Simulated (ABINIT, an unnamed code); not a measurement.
# Converging GW for BeTe (F-43m) in ABINIT, part 2 of 2

Aim: raise bands and screening cutoff together for BeTe (F-43m) and follow gap.

ABINIT 10.8.3.22 (patched build); LDA and many-body steps on it, plane waves. Known limits of the many-body steps: not at the basis limit; exchange with frozen shells missing; no spin-orbit coupling; coarse k mesh.

So far. Step 3 (Screening, 4×4×4 mesh, 18 bands, screening to 62.6 eV): Local fields lower ε∞ by 12 %. On a Γ-centred mesh this coarse the value itself is usually too large, while a short band sum pulls it down. Step 4 (18 bands, 62.6 eV): The gap on the mesh goes from 1.77 eV to 3.11 eV, a correction of +1.34 eV.

The database entry behind the starting cell differs from later determinations by our own check (an axis about 1.5 % short against later determinations), so it need not match the best structure at ambient conditions.

### Step 6. 38 bands, 114.3 eV

This step: G0W0 on LDA, plane waves, norm-conserving pseudopotentials.

Contents of run.abi:

```
acell 3*1.0 Angstrom
rprim 
  0.000000000000 2.770000000000 2.770000000000
  2.770000000000 0.000000000000 2.770000000000
  2.770000000000 2.770000000000 -0.000000000000
ntypat 2
znucl 4 52
natom 2
typat 1 2
xred 
  0.000000000000 0.000000000000 0.000000000000
  0.250000000000 0.250000000000 0.250000000000
pp_dirpath "pseudos"
pseudos "Be.upf, Te.upf"
ecut 38
ngkpt 4 4 4
nshiftk 1
shiftk 0 0 0
kptopt 1
chksymbreak 0
istwfk *1
occopt 1
irdwfk 1
optdriver 4
nband 38
gwcalctyp 0
ecutsigx 38
symsigma 1
nkptgw 2
kptgw 
  0.0000000000 0.0000000000 0.0000000000
  0.5000000000 0.5000000000 0.0000000000
bdgw 
  8 13
  9 12
ecuteps 4.2
irdscr 1
ppmodel 1
indata_prefix "in"
outdata_prefix "out"
tmpdata_prefix "tmp"
```

Command:

```sh
$ abinit run.abi > log
```

Numbers of over 12 decimals in the logs are rounded to 6 here.

What it wrote:

```text
.Version 10.8.3.22 of ABINIT. v10.8.2 released Aug 2026.

 Symmetries : space group F-4 3 m (#216); Bravais cF (face-center cubic)
[... echo of the input left out ...]
== DATASET  1 ==================================================================
-   mpi_nproc: 1, omp_nthreads: -1 (-1 if OMP is not activated)

--- !DatasetInfo
iteration_state: {dtset: 1, }
dimensions: {natom: 2, nkpt: 8, mband: 38, nsppol: 1, nspinor: 1, nspden: 1, mpw: 3250, }
cutoff_energies: {ecut:  38.0, pawecutdg:  -1.0, }
electrons: {nelect:   2.00000000E+01, charge:   0.00000000E+00, occopt:   1.00000000E+00, tsmear:   1.00000000E-02, }

 SIGMA: Calculation of the GW corrections

 Based on a program developped by R.W. Godby, V. Olevano, G. Onida, and L. Reining.
 Incorporated in ABINIT by V. Olevano, G.-M. Rignanese, and M. Torrent.
.Using double precision arithmetic ; gwpc =  8

[... cell and pseudopotentials left out ...]
--------------------------------------------------------------------------------

 ==== K-mesh for the wavefunctions ====
 Number of points in the irreducible wedge :     8
[... list of points left out ...]
 Together with 24 symmetry operations and time-reversal symmetry
 yields    64 points in the full Brillouin Zone.

 ==== Q-mesh for screening function ====
 Number of points in the irreducible wedge :     8
[... list of points left out ...]
 Together with 24 symmetry operations and time-reversal symmetry
 yields    64 points in the full Brillouin Zone.

 vcoul_init : cutoff-mode = AUXILIARY_FUNCTION
 q-points for optical limit:   1
     1)      0.000010    0.000020    0.000030
 setmesh: FFT mesh size selected  =    45x   45x   45
          total number of points  =        91125

 Number of electrons calculated from density =   20.0000; Expected =   20.0000
[...]
number of omega for Sigma on real axis              0
 max omega for Sigma on real axis  [eV]           0.00
 zcut for avoiding poles [eV]                     0.10

 EPSILON^-1 parameters (SCR file):
 dimension of the eps^-1 matrix on file            113
 dimension of the eps^-1 matrix used               113
 number of plane-waves for wavefunctions          3143
 number of bands                                    38
 number of q-points in IBZ                           8
 number of frequencies                               2
 number of real frequencies                          1
 number of imag frequencies                          1

 matrix elements of self-energy operator (all in [eV])

 Perturbative Calculation

--- !SelfEnergy_ee
iteration_state: {dtset: 1, }
kpoint     : [   0.000,    0.000,    0.000, ]
spin       : 1
KS_gap     :    3.600
QP_gap     :    5.169
Delta_QP_KS:    1.569
data: !SigmaeeData |
     Band     E0 <VxcDFT>   SigX SigC(E0)      Z dSigC/dE  Sig(E)    E-E0       E
        8   4.477 -12.924 -15.485   1.835   0.808  -0.238 -13.510  -0.586   3.891
        9   4.477 -12.924 -15.485   1.835   0.808  -0.238 -13.510  -0.586   3.891
       10   4.477 -12.924 -15.485   1.835   0.808  -0.238 -13.510  -0.586   3.891
[...]
--- !SelfEnergy_ee
iteration_state: {dtset: 1, }
kpoint     : [   0.500,    0.500,    0.000, ]
spin       : 1
KS_gap     :    4.592
QP_gap     :    5.953
Delta_QP_KS:    1.362
data: !SigmaeeData |
     Band     E0 <VxcDFT>   SigX SigC(E0)      Z dSigC/dE  Sig(E)    E-E0       E
[...]
11   6.252  -9.265  -4.980  -3.454   0.818  -0.222  -8.585   0.680   6.932
       12   7.107  -9.984  -5.491  -3.497   0.812  -0.231  -9.175   0.809   7.916

== END DATASET(S) ==============================================================
================================================================================

 -outvars: echo values of variables after computation  --------
           etotal      0.0000000000E+00
            nband          38
             nkpt           8
          spgroup         216
 [... the other variables as echoed above ...]

 Calculation completed.
```

This step gave:

```yaml
g0w0_gap_on_the_points_computed: 3.041 eV
starting_gap_on_the_mesh: 1.775 eV
k_of_the_valence_top: 0, 0, 0
k_of_the_conduction_bottom: 0.5, 0.5, 0
z_at_the_valence_top: 0.808
z_at_the_conduction_bottom: 0.818
least_direct_g0w0_gap_on_the_computed_points: 5.169 eV
```

Against G0W0 in ABINIT (4×4×4 mesh, 18 bands, screening to 62.6 eV, Godby-Needs plasmon pole), the gap moves by −0.070 eV.

### Step 7. Screening, 4×4×4 mesh, 79 bands, screening to 176.9 eV

This step: RPA screening on LDA, plane waves, norm-conserving pseudopotentials.

run.abi: that of step 6 with these lines changed.

```diff
@@ -23,17 +23,8 @@
 irdwfk 1
-optdriver 4
-nband 38
-gwcalctyp 0
-ecutsigx 38
-symsigma 1
-nkptgw 2
-kptgw 
-  0.0000000000 0.0000000000 0.0000000000
-  0.5000000000 0.5000000000 0.0000000000
-bdgw 
-  8 13
-  9 12
-ecuteps 4.2
-irdscr 1
-ppmodel 1
+optdriver 3
+nband 79
+ecuteps 6.5
+inclvkb 2
+awtr 1
+symchi 1
 indata_prefix "in"
```

Command:

```sh
$ abinit run.abi > log
```

What it wrote:

```text
.Version 10.8.3.22 of ABINIT. v10.8.2 released Aug 2026.

 Symmetries : space group F-4 3 m (#216); Bravais cF (face-center cubic)
[... echo of the input left out ...]
== DATASET  1 ==================================================================
-   mpi_nproc: 1, omp_nthreads: -1 (-1 if OMP is not activated)

--- !DatasetInfo
iteration_state: {dtset: 1, }
dimensions: {natom: 2, nkpt: 8, mband: 79, nsppol: 1, nspinor: 1, nspden: 1, mpw: 3250, }
cutoff_energies: {ecut:  38.0, pawecutdg:  -1.0, }
[...]
--------------------------------------------------------------------------------
[... chi0 elements left out ...]
 For q-point:  0.000010 0.000020 0.000030
  dielectric constant =   9.2928
  dielectric constant without local fields =  10.5665

  Average fulfillment of the sum rule on Im[epsilon] for q-point    1 :     71.89  [%]
[... wings left out ...]
  q-point number  2        q = ( 0.250000, 0.000000, 0.000000) [r.l.u.]
--------------------------------------------------------------------------------
[... chi0 elements left out ...]
  Average fulfillment of the sum rule on Im[epsilon] for q-point    2 :     92.53  [%]

 [... 6 further q-points ...]
```

Numbers from this step:

```
ε∞ with local fields, on this mesh, along the program's q direction : 9.293
the same without local fields                                       : 10.57
plasma frequency                                                    : 25.47 eV
plane waves in the screening matrix                                 : 259
```

### Step 8. 79 bands, 176.9 eV

This step: G0W0 on LDA, plane waves, norm-conserving pseudopotentials.

run.abi: that of step 7 with these lines changed.

```diff
@@ -23,8 +23,17 @@
 irdwfk 1
-optdriver 3
+optdriver 4
 nband 79
+gwcalctyp 0
+ecutsigx 38
+symsigma 1
+nkptgw 2
+kptgw 
+  0.0000000000 0.0000000000 0.0000000000
+  0.5000000000 0.5000000000 0.0000000000
+bdgw 
+  8 13
+  9 12
 ecuteps 6.5
-inclvkb 2
-awtr 1
-symchi 1
+irdscr 1
+ppmodel 1
 indata_prefix "in"
```

Command:

```sh
$ abinit run.abi > log
```

What it wrote:

```text
.Version 10.8.3.22 of ABINIT. v10.8.2 released Aug 2026.

 Symmetries : space group F-4 3 m (#216); Bravais cF (face-center cubic)
[... echo of the input left out ...]
== DATASET  1 ==================================================================
-   mpi_nproc: 1, omp_nthreads: -1 (-1 if OMP is not activated)

--- !DatasetInfo
iteration_state: {dtset: 1, }
dimensions: {natom: 2, nkpt: 8, mband: 79, nsppol: 1, nspinor: 1, nspden: 1, mpw: 3250, }
cutoff_energies: {ecut:  38.0, pawecutdg:  -1.0, }
[...]
Band     E0 <VxcDFT>   SigX SigC(E0)      Z dSigC/dE  Sig(E)    E-E0       E
[...]
11   6.252  -9.265  -4.980  -3.744   0.817  -0.224  -8.823   0.442   6.694
       12   7.107  -9.984  -5.491  -3.814   0.811  -0.233  -9.434   0.551   7.658

== END DATASET(S) ==============================================================
================================================================================

 -outvars: echo values of variables after computation  --------
           etotal      0.0000000000E+00
            nband          79
             nkpt           8
          spgroup         216
 [... the other variables as echoed above ...]

 Calculation completed.
```

Numbers from this step:

```
G0W0 gap on the points computed              : 3.144 eV
starting gap on the mesh                     : 1.775 eV
k of the valence top                         : 0, 0, 0
k of the conduction bottom                   : 0.5, 0.5, 0
least direct G0W0 gap on the computed points : 5.193 eV
```

Against G0W0 in ABINIT (4×4×4 mesh, 38 bands, screening to 114.3 eV, Godby-Needs plasmon pole), the gap moves by +0.103 eV.

### Step 9. The runs together

| run | mesh | bands | screening cutoff (eV) | DFT gap (eV) | gap on the mesh (eV) | direct (eV) | ε∞ used |
| --- | --- | --- | --- | --- | --- | --- | --- |
| 18 bands, 62.6 eV | 4×4×4 | 18 | 62.6 | 1.775 | 3.111 | 5.396 | 9.19 |
| 38 bands, 114.3 eV | 4×4×4 | 38 | 114.3 | 1.775 | 3.041 | 5.169 | 9.26 |
| 79 bands, 176.9 eV | 4×4×4 | 79 | 176.9 | 1.775 | 3.144 | 5.193 | 9.29 |

### Step 10. Outcome

```yaml
18_bands_62p6_ev: 3.111 eV
38_bands_114p3_ev: 3.041 eV
79_bands_176p9_ev: 3.144 eV
known_limits: not at the basis limit; exchange with frozen shells missing; no spin-orbit coupling; coarse k mesh
```

From the first rung to the last the gap moves by +0.03 eV. The gap turns back along the series, so no limit is drawn from it. In the G0W0 runs levels were corrected at 2 k points alone, so a gap called «on the mesh» is the least over those, and an edge elsewhere would be missed. The 4×4×4 mesh is coarse for this cell, which bears on the long-range parts of exchange and screening. The norm-conserving file of at least one element keeps a d shell over frozen s and p shells of the same row. Exchange with those shells is missing from the self-energy, an error of 0.3 to 0.9 eV in cases checked, whose sign depends on which edge lies on those atoms. The many-body steps are scalar-relativistic: spin-orbit coupling is not in them.

[Paths, hosts, dates, memory and timing lines, banners, echoed tables and standing remarks are left out of the program output.]

[Logs are printed without paths, hosts, clocks, repeated set-up lines and the standing remarks that a program may print on its own settings, such as how far it seeks lower states.]

[Runs of the session that timed out or met a known fault of the program may be left out.]

[Hosts, paths, dates, database ids (printed as entryN), source tags and the programs' standing remarks are cut or masked in the printed files.]

[G0W0 gaps are taken among the corrected bands and points alone; a level outside them can change the order at an edge.]

[Where the unnamed code stands beside ABINIT at settings called matched, ABINIT's density can come from a denser mesh and the files from another edition; pairs whose starting gaps differed by over 0.03 eV were left out, so agreement reads better than it is.]
